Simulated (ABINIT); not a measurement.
**CsSnBr3 (Pm-3m): G0W0 in ABINIT against the bands in the screening**

Aim: move the bands in the screening of a G0W0 run on CsSnBr3 (Pm-3m) over a wide range.

Main program and level: ABINIT 10.8.3; PBE and many-body steps on it, plane waves.

## (1) Set-up

Symmetry: Pm-3m, No. 221, cubic system. The conventional cell has a = 5.839 Å, b = 5.839 Å, c = 5.839 Å, α = 90.00°, β = 90.00°, γ = 90.00°. Nearest to Cs lie 12 Br at 4.13 Å. Sn has 6 Br at 2.92 Å nearest. Br has 2 Sn at 2.92 Å and 4 Cs at 4.13 Å nearest. Farther neighbours and most contacts between anions are not listed.

The cell and positions are those that the Materials Project relaxed with its own functionals (PBE, PBE+U or r2SCAN), kept fixed. Spin-orbit coupling is left out unless a step names it.

## (2) Screening, 2×2×2 mesh, 30 bands, screening to 130.6 eV

This step: ABINIT 10.8.3; RPA screening on PBE, plane waves, norm-conserving pseudopotentials.

The RPA dielectric matrix is built and inverted for each q.

Input file run.abi:

```
acell 3*1.0 Angstrom
rprim 
  5.839005610000 0.000000000000 0.000000000000
  0.000000000000 5.839005610000 0.000000000000
  0.000000000000 0.000000000000 5.839005610000
ntypat 3
znucl 55 50 35
natom 5
typat 1 2 3 3 3
xred 
  0.000000000000 0.000000000000 0.000000000000
  0.500000000000 0.500000000000 0.500000000000
  0.500000000000 0.000000000000 0.500000000000
  0.500000000000 0.500000000000 0.000000000000
  0.000000000000 0.500000000000 0.500000000000
pp_dirpath "pseudos"
pseudos "Cs.upf, Sn.upf, Br.upf"
ecut 32
ngkpt 2 2 2
nshiftk 1
shiftk 0 0 0
kptopt 1
chksymbreak 0
istwfk *1
occopt 1
irdwfk 1
optdriver 3
nband 30
ecuteps 4.8
inclvkb 2
awtr 1
symchi 1
indata_prefix "in"
outdata_prefix "out"
tmpdata_prefix "tmp"
```

Launch:

```
$ OMP_NUM_THREADS=1 mpirun -n 8 abinit run.abi > log
```

What it wrote:

```text
.Version 10.8.3 of ABINIT. v10.8.2 released Aug 2026.

 Symmetries : space group Pm -3 m (#221); Bravais cP (primitive cubic)
[... echo of the input left out ...]
== DATASET  1 ==================================================================
-   mpi_nproc: 8, omp_nthreads: 1 (-1 if OMP is not activated)

--- !DatasetInfo
iteration_state: {dtset: 1, }
dimensions: {natom: 5, nkpt: 4, mband: 30, nsppol: 1, nspinor: 1, nspden: 1, mpw: 11656, }
cutoff_energies: {ecut:  32.0, pawecutdg:  -1.0, }
electrons: {nelect:   4.40000000E+01, charge:   0.00000000E+00, occopt:   1.00000000E+00, tsmear:   1.00000000E-02, }

 SCREENING: Calculation of the susceptibility and dielectric matrices

 Based on a program developped by R.W. Godby, V. Olevano, G. Onida, and L. Reining.
 Incorporated in ABINIT by V. Olevano, G.-M. Rignanese, and M. Torrent.
.Using double precision arithmetic ; gwpc =  8

[... cell and pseudopotentials left out ...]
--------------------------------------------------------------------------------

 ==== K-mesh for the wavefunctions ====
 Number of points in the irreducible wedge :     4
[... list of points left out ...]
 Together with 48 symmetry operations and time-reversal symmetry
 yields     8 points in the full Brillouin Zone.

 ==== Q-mesh for the screening function ====
 Number of points in the irreducible wedge :     4
[... list of points left out ...]
 Together with 48 symmetry operations and time-reversal symmetry
 yields     8 points in the full Brillouin Zone.

 setmesh: FFT mesh size selected  =    40x   40x   40
          total number of points  =        64000

 vcoul_init : cutoff-mode = AUXILIARY_FUNCTION
 q-points for optical limit:   1
     1)      0.000010    0.000020    0.000030

- screening: taking advantage of time-reversal symmetry
- Maximum band index for partially occupied states nbvw = 22
- Remaining bands to be divided among processors   nbcw = 8
- Number of bands treated by each node ~1

 Number of electrons calculated from density =   44.0000; Expected =   44.0000
 average of density, n =  0.032752
 r_s =    1.9389
 omega_plasma =   17.4572 [eV]

 calculating chi0 at frequencies [eV] :
  1    0.000000E+00    0.000000E+00
  2    0.000000E+00    1.745723E+01

--------------------------------------------------------------------------------
  q-point number  1        q = ( 0.000000, 0.000000, 0.000000) [r.l.u.]
--------------------------------------------------------------------------------
[... chi0 elements left out ...]
 For q-point:  0.000010 0.000020 0.000030
  dielectric constant = 102.3280
  dielectric constant without local fields = 136.3998

  Average fulfillment of the sum rule on Im[epsilon] for q-point    1 :     10.77  [%]
[... wings left out ...]
  q-point number  2        q = ( 0.500000, 0.000000, 0.000000) [r.l.u.]
--------------------------------------------------------------------------------
[... chi0 elements left out ...]
  Average fulfillment of the sum rule on Im[epsilon] for q-point    2 :     19.73  [%]

 [... 2 further q-points ...]
```

Run time: 13 s. Hardware: 8 MPI ranks of Intel Xeon Platinum 8488C (Sapphire Rapids), shared host; peak memory 2.2 GiB.

Numbers from this step:

```
ε∞ with local fields, on this mesh, along the program's q direction : 102.3
the same without local fields                                       : 136.4
plasma frequency                                                    : 17.46 eV
plane waves in the screening matrix                                 : 691
```

Local fields lower ε∞ by 25 %. The value itself is an artefact of the mesh, where one narrow direct gap carries too much weight.

## (3) 30 bands

This step: G0W0 on PBE, plane waves, norm-conserving pseudopotentials.

Edit run.abi of step 2 so:

```diff
@@ -26,8 +26,17 @@
 irdwfk 1
-optdriver 3
-nband 30
+optdriver 4
+nband 172
+gwcalctyp 0
+ecutsigx 32
+symsigma 1
+nkptgw 2
+kptgw 
+  0.5000000000 0.5000000000 0.5000000000
+  0.0000000000 0.0000000000 0.0000000000
+bdgw 
+  19 25
+  20 25
 ecuteps 4.8
-inclvkb 2
-awtr 1
-symchi 1
+irdscr 1
+ppmodel 1
 indata_prefix "in"
```

What it wrote:

```text
.Version 10.8.3 of ABINIT. v10.8.2 released Aug 2026.

 Symmetries : space group Pm -3 m (#221); Bravais cP (primitive cubic)
[... echo of the input left out ...]
== DATASET  1 ==================================================================
-   mpi_nproc: 8, omp_nthreads: 1 (-1 if OMP is not activated)

--- !DatasetInfo
iteration_state: {dtset: 1, }
dimensions: {natom: 5, nkpt: 4, mband: 172, nsppol: 1, nspinor: 1, nspden: 1, mpw: 11656, }
cutoff_energies: {ecut:  32.0, pawecutdg:  -1.0, }
electrons: {nelect:   4.40000000E+01, charge:   0.00000000E+00, occopt:   1.00000000E+00, tsmear:   1.00000000E-02, }

 SIGMA: Calculation of the GW corrections

 Based on a program developped by R.W. Godby, V. Olevano, G. Onida, and L. Reining.
 Incorporated in ABINIT by V. Olevano, G.-M. Rignanese, and M. Torrent.
.Using double precision arithmetic ; gwpc =  8

[... cell and pseudopotentials left out ...]
--------------------------------------------------------------------------------

 ==== K-mesh for the wavefunctions ====
 Number of points in the irreducible wedge :     4
[... list of points left out ...]
 Together with 48 symmetry operations and time-reversal symmetry
 yields     8 points in the full Brillouin Zone.

 ==== Q-mesh for screening function ====
 Number of points in the irreducible wedge :     4
[... list of points left out ...]
 Together with 48 symmetry operations and time-reversal symmetry
 yields     8 points in the full Brillouin Zone.

 vcoul_init : cutoff-mode = AUXILIARY_FUNCTION
 q-points for optical limit:   1
     1)      0.000010    0.000020    0.000030
 setmesh: FFT mesh size selected  =    60x   60x   60
          total number of points  =       216000

 Number of electrons calculated from density =   44.0000; Expected =   44.0000
 average of density, n =  0.032752
 r_s =    1.9389
 omega_plasma =   17.4572 [eV]

 === KS Band Gaps ===
  >>>> For spin  1
   Minimum direct gap =   0.5043 [eV], located at k-point      :   0.5000  0.5000  0.5000
   Fundamental gap    =   0.5043 [eV], Top of valence bands at :   0.5000  0.5000  0.5000
                                       Bottom of conduction at :   0.5000  0.5000  0.5000
 SIGMA fundamental parameters:
 PLASMON POLE MODEL  1
 number of plane-waves for SigmaX                11633
 number of plane-waves for SigmaC and W            691
 number of plane-waves for wavefunctions         11633
 number of bands                                   172
 number of independent spin polarizations            1
 number of spinorial components                      1
 number of k-points in IBZ                           4
 number of q-points in IBZ                           4
 number of symmetry operations                      48
 number of k-points in BZ                            8
 number of q-points in BZ                            8
 number of frequencies for dSigma/dE                 9
 frequency step for dSigma/dE [eV]                0.25
 number of omega for Sigma on real axis              0
 max omega for Sigma on real axis  [eV]           0.00
 zcut for avoiding poles [eV]                     0.10

 EPSILON^-1 parameters (SCR file):
 dimension of the eps^-1 matrix on file            691
 dimension of the eps^-1 matrix used               691
 number of plane-waves for wavefunctions         11633
 number of bands                                    30
 number of q-points in IBZ                           4
 number of frequencies                               2
 number of real frequencies                          1
 number of imag frequencies                          1

 matrix elements of self-energy operator (all in [eV])

 Perturbative Calculation

--- !SelfEnergy_ee
iteration_state: {dtset: 1, }
kpoint     : [   0.500,    0.500,    0.500, ]
spin       : 1
KS_gap     :    0.504
QP_gap     :    1.308
Delta_QP_KS:    0.804
data: !SigmaeeData |
     Band     E0 <VxcDFT>   SigX SigC(E0)      Z dSigC/dE  Sig(E)    E-E0       E
       19   0.267 -12.879 -16.393   3.039   0.758  -0.319 -13.239  -0.360  -0.093
       20   0.267 -12.879 -16.393   3.039   0.758  -0.319 -13.239  -0.360  -0.093
       21   0.267 -12.879 -16.393   3.039   0.758  -0.319 -13.239  -0.360  -0.093
       22   2.753 -13.763 -15.479   1.716   0.773  -0.294 -13.763  -0.000   2.753
       23   3.258  -9.757  -6.396  -2.338   0.786  -0.273  -8.953   0.804   4.062
       24   3.258  -9.757  -6.396  -2.338   0.786  -0.273  -8.953   0.804   4.062
[...]
--- !SelfEnergy_ee
iteration_state: {dtset: 1, }
kpoint     : [   0.000,    0.000,    0.000, ]
spin       : 1
KS_gap     :    5.112
QP_gap     :    6.294
Delta_QP_KS:    1.182
data: !SigmaeeData |
     Band     E0 <VxcDFT>   SigX SigC(E0)      Z dSigC/dE  Sig(E)    E-E0       E
[...]
23   5.013  -6.093  -2.558  -2.526   0.828  -0.207  -5.257   0.836   5.848
       24   6.058  -6.382  -2.748  -2.474   0.830  -0.205  -5.419   0.963   7.021
       25   6.058  -6.382  -2.748  -2.474   0.830  -0.205  -5.419   0.963   7.021

== END DATASET(S) ==============================================================
================================================================================

 -outvars: echo values of variables after computation  --------
           etotal      0.0000000000E+00
            nband         172
             nkpt           4
          spgroup         221
 [... the other variables as echoed above ...]

 Calculation completed.
```

The job ended after 47 s (8 MPI ranks; peak memory 3.2 GiB; 6.3 min of CPU time).

Numbers from this step:

```
G0W0 gap on the points computed              : 1.309 eV
starting gap on the mesh                     : 0.5042 eV
k of the valence top                         : 0.5, 0.5, 0.5
k of the conduction bottom                   : 0.5, 0.5, 0.5
Z at the valence top                         : 0.773
Z at the conduction bottom                   : 0.786
least direct G0W0 gap on the computed points : 1.309 eV
```

## (4) Screening, 2×2×2 mesh, 56 bands, screening to 130.6 eV

This step: RPA screening on PBE, plane waves, norm-conserving pseudopotentials.

Edit run.abi of step 3 so:

```diff
@@ -26,17 +26,8 @@
 irdwfk 1
-optdriver 4
-nband 172
-gwcalctyp 0
-ecutsigx 32
-symsigma 1
-nkptgw 2
-kptgw 
-  0.5000000000 0.5000000000 0.5000000000
-  0.0000000000 0.0000000000 0.0000000000
-bdgw 
-  19 25
-  20 25
+optdriver 3
+nband 56
 ecuteps 4.8
-irdscr 1
-ppmodel 1
+inclvkb 2
+awtr 1
+symchi 1
 indata_prefix "in"
```

What it wrote:

```text
.Version 10.8.3 of ABINIT. v10.8.2 released Aug 2026.

 Symmetries : space group Pm -3 m (#221); Bravais cP (primitive cubic)
[... echo of the input left out ...]
== DATASET  1 ==================================================================
-   mpi_nproc: 8, omp_nthreads: 1 (-1 if OMP is not activated)

--- !DatasetInfo
iteration_state: {dtset: 1, }
dimensions: {natom: 5, nkpt: 4, mband: 56, nsppol: 1, nspinor: 1, nspden: 1, mpw: 11656, }
cutoff_energies: {ecut:  32.0, pawecutdg:  -1.0, }
electrons: {nelect:   4.40000000E+01, charge:   0.00000000E+00, occopt:   1.00000000E+00, tsmear:   1.00000000E-02, }

 SCREENING: Calculation of the susceptibility and dielectric matrices

 Based on a program developped by R.W. Godby, V. Olevano, G. Onida, and L. Reining.
 Incorporated in ABINIT by V. Olevano, G.-M. Rignanese, and M. Torrent.
.Using double precision arithmetic ; gwpc =  8

[... cell and pseudopotentials left out ...]
--------------------------------------------------------------------------------

 ==== K-mesh for the wavefunctions ====
 Number of points in the irreducible wedge :     4
[... list of points left out ...]
 Together with 48 symmetry operations and time-reversal symmetry
 yields     8 points in the full Brillouin Zone.

 ==== Q-mesh for the screening function ====
 Number of points in the irreducible wedge :     4
[... list of points left out ...]
 Together with 48 symmetry operations and time-reversal symmetry
 yields     8 points in the full Brillouin Zone.

 setmesh: FFT mesh size selected  =    40x   40x   40
          total number of points  =        64000

 vcoul_init : cutoff-mode = AUXILIARY_FUNCTION
 q-points for optical limit:   1
     1)      0.000010    0.000020    0.000030

- screening: taking advantage of time-reversal symmetry
- Maximum band index for partially occupied states nbvw = 22
- Remaining bands to be divided among processors   nbcw = 34
- Number of bands treated by each node ~4

 Number of electrons calculated from density =   44.0000; Expected =   44.0000
 average of density, n =  0.032752
 r_s =    1.9389
 omega_plasma =   17.4572 [eV]

 calculating chi0 at frequencies [eV] :
  1    0.000000E+00    0.000000E+00
  2    0.000000E+00    1.745723E+01

--------------------------------------------------------------------------------
  q-point number  1        q = ( 0.000000, 0.000000, 0.000000) [r.l.u.]
--------------------------------------------------------------------------------
[... chi0 elements left out ...]
 For q-point:  0.000010 0.000020 0.000030
  dielectric constant = 104.8387
  dielectric constant without local fields = 137.0931

  Average fulfillment of the sum rule on Im[epsilon] for q-point    1 :     35.30  [%]
[... wings left out ...]
  q-point number  2        q = ( 0.500000, 0.000000, 0.000000) [r.l.u.]
--------------------------------------------------------------------------------
[... chi0 elements left out ...]
  Average fulfillment of the sum rule on Im[epsilon] for q-point    2 :     48.47  [%]

 [... 2 further q-points ...]
```

Elapsed: 21 s, on 8 MPI ranks; peak memory 2.8 GiB.

Numbers from this step:

```yaml
eps_infinity_with_local_fields_on_this_mesh_along_the_program_s_q_direction: 104.8
the_same_without_local_fields: 137.1
plasma_frequency: 17.46 eV
plane_waves_in_the_screening_matrix: 691
```

## (5) 56 bands

The self-energy is evaluated for the states that the input lists, and the levels follow from it, in one-shot runs by the linearised quasiparticle equation.

This step: G0W0 on PBE, plane waves, norm-conserving pseudopotentials.

Edit run.abi of step 4 so:

```diff
@@ -26,8 +26,17 @@
 irdwfk 1
-optdriver 3
-nband 56
+optdriver 4
+nband 172
+gwcalctyp 0
+ecutsigx 32
+symsigma 1
+nkptgw 2
+kptgw 
+  0.5000000000 0.5000000000 0.5000000000
+  0.0000000000 0.0000000000 0.0000000000
+bdgw 
+  19 25
+  20 25
 ecuteps 4.8
-inclvkb 2
-awtr 1
-symchi 1
+irdscr 1
+ppmodel 1
 indata_prefix "in"
```

What it wrote:

```text
.Version 10.8.3 of ABINIT. v10.8.2 released Aug 2026.

 Symmetries : space group Pm -3 m (#221); Bravais cP (primitive cubic)
[... echo of the input left out ...]
== DATASET  1 ==================================================================
-   mpi_nproc: 8, omp_nthreads: 1 (-1 if OMP is not activated)

--- !DatasetInfo
iteration_state: {dtset: 1, }
dimensions: {natom: 5, nkpt: 4, mband: 172, nsppol: 1, nspinor: 1, nspden: 1, mpw: 11656, }
cutoff_energies: {ecut:  32.0, pawecutdg:  -1.0, }
electrons: {nelect:   4.40000000E+01, charge:   0.00000000E+00, occopt:   1.00000000E+00, tsmear:   1.00000000E-02, }

 SIGMA: Calculation of the GW corrections

 Based on a program developped by R.W. Godby, V. Olevano, G. Onida, and L. Reining.
 Incorporated in ABINIT by V. Olevano, G.-M. Rignanese, and M. Torrent.
.Using double precision arithmetic ; gwpc =  8

[... cell and pseudopotentials left out ...]
--------------------------------------------------------------------------------

 ==== K-mesh for the wavefunctions ====
 Number of points in the irreducible wedge :     4
[... list of points left out ...]
 Together with 48 symmetry operations and time-reversal symmetry
 yields     8 points in the full Brillouin Zone.

 ==== Q-mesh for screening function ====
 Number of points in the irreducible wedge :     4
[... list of points left out ...]
 Together with 48 symmetry operations and time-reversal symmetry
 yields     8 points in the full Brillouin Zone.

 vcoul_init : cutoff-mode = AUXILIARY_FUNCTION
 q-points for optical limit:   1
     1)      0.000010    0.000020    0.000030
 setmesh: FFT mesh size selected  =    60x   60x   60
          total number of points  =       216000

 Number of electrons calculated from density =   44.0000; Expected =   44.0000
[...]
number of omega for Sigma on real axis              0
 max omega for Sigma on real axis  [eV]           0.00
 zcut for avoiding poles [eV]                     0.10

 EPSILON^-1 parameters (SCR file):
 dimension of the eps^-1 matrix on file            691
 dimension of the eps^-1 matrix used               691
 number of plane-waves for wavefunctions         11633
 number of bands                                    56
 number of q-points in IBZ                           4
 number of frequencies                               2
 number of real frequencies                          1
 number of imag frequencies                          1

 matrix elements of self-energy operator (all in [eV])

 Perturbative Calculation

--- !SelfEnergy_ee
iteration_state: {dtset: 1, }
kpoint     : [   0.500,    0.500,    0.500, ]
spin       : 1
KS_gap     :    0.504
QP_gap     :    1.053
Delta_QP_KS:    0.548
data: !SigmaeeData |
     Band     E0 <VxcDFT>   SigX SigC(E0)      Z dSigC/dE  Sig(E)    E-E0       E
       19   0.267 -12.879 -16.393   3.100   0.766  -0.306 -13.195  -0.317  -0.050
       20   0.267 -12.879 -16.393   3.100   0.766  -0.306 -13.195  -0.317  -0.050
       21   0.267 -12.879 -16.393   3.100   0.766  -0.306 -13.195  -0.317  -0.050
[...]
--- !SelfEnergy_ee
iteration_state: {dtset: 1, }
kpoint     : [   0.000,    0.000,    0.000, ]
spin       : 1
KS_gap     :    5.112
QP_gap     :    5.753
Delta_QP_KS:    0.642
data: !SigmaeeData |
     Band     E0 <VxcDFT>   SigX SigC(E0)      Z dSigC/dE  Sig(E)    E-E0       E
[...]
24   6.058  -6.382  -2.748  -3.064   0.828  -0.208  -5.910   0.472   6.530
       25   6.058  -6.382  -2.748  -3.064   0.828  -0.208  -5.910   0.472   6.530

== END DATASET(S) ==============================================================
================================================================================

 -outvars: echo values of variables after computation  --------
           etotal      0.0000000000E+00
            nband         172
             nkpt           4
          spgroup         221
 [... the other variables as echoed above ...]

 Calculation completed.
```

Wall time 39 s (8 MPI ranks); peak memory 3.2 GiB.

Numbers from this step:

```
G0W0 gap on the points computed              : 1.053 eV
starting gap on the mesh                     : 0.5042 eV
k of the valence top                         : 0.5, 0.5, 0.5
k of the conduction bottom                   : 0.5, 0.5, 0.5
Z at the valence top                         : 0.779
Z at the conduction bottom                   : 0.793
least direct G0W0 gap on the computed points : 1.053 eV
```

The gap on the mesh goes from 0.50 eV to 1.05 eV, a correction of +0.55 eV.

(Part 1 of 2 ends here.)

[Paths, hosts, dates, memory and timing lines, banners, echoed tables and standing remarks are left out of the program output.]

[Logs are printed without paths, hosts, clocks, repeated set-up lines and the standing remarks that a program may print on its own settings, such as how far it seeks lower states.]

[Runs of the session that timed out or met a known fault of the program may be left out.]

[Hosts, paths, dates, database ids (printed as entryN), source tags and the programs' standing remarks are cut or masked in the printed files.]

[G0W0 gaps are taken among the corrected bands and points alone; a level outside them can change the order at an edge.]

[Where the unnamed code stands beside ABINIT at settings called matched, ABINIT's density can come from a denser mesh and the files from another edition; pairs whose starting gaps differed by over 0.03 eV were left out, so agreement reads better than it is.]
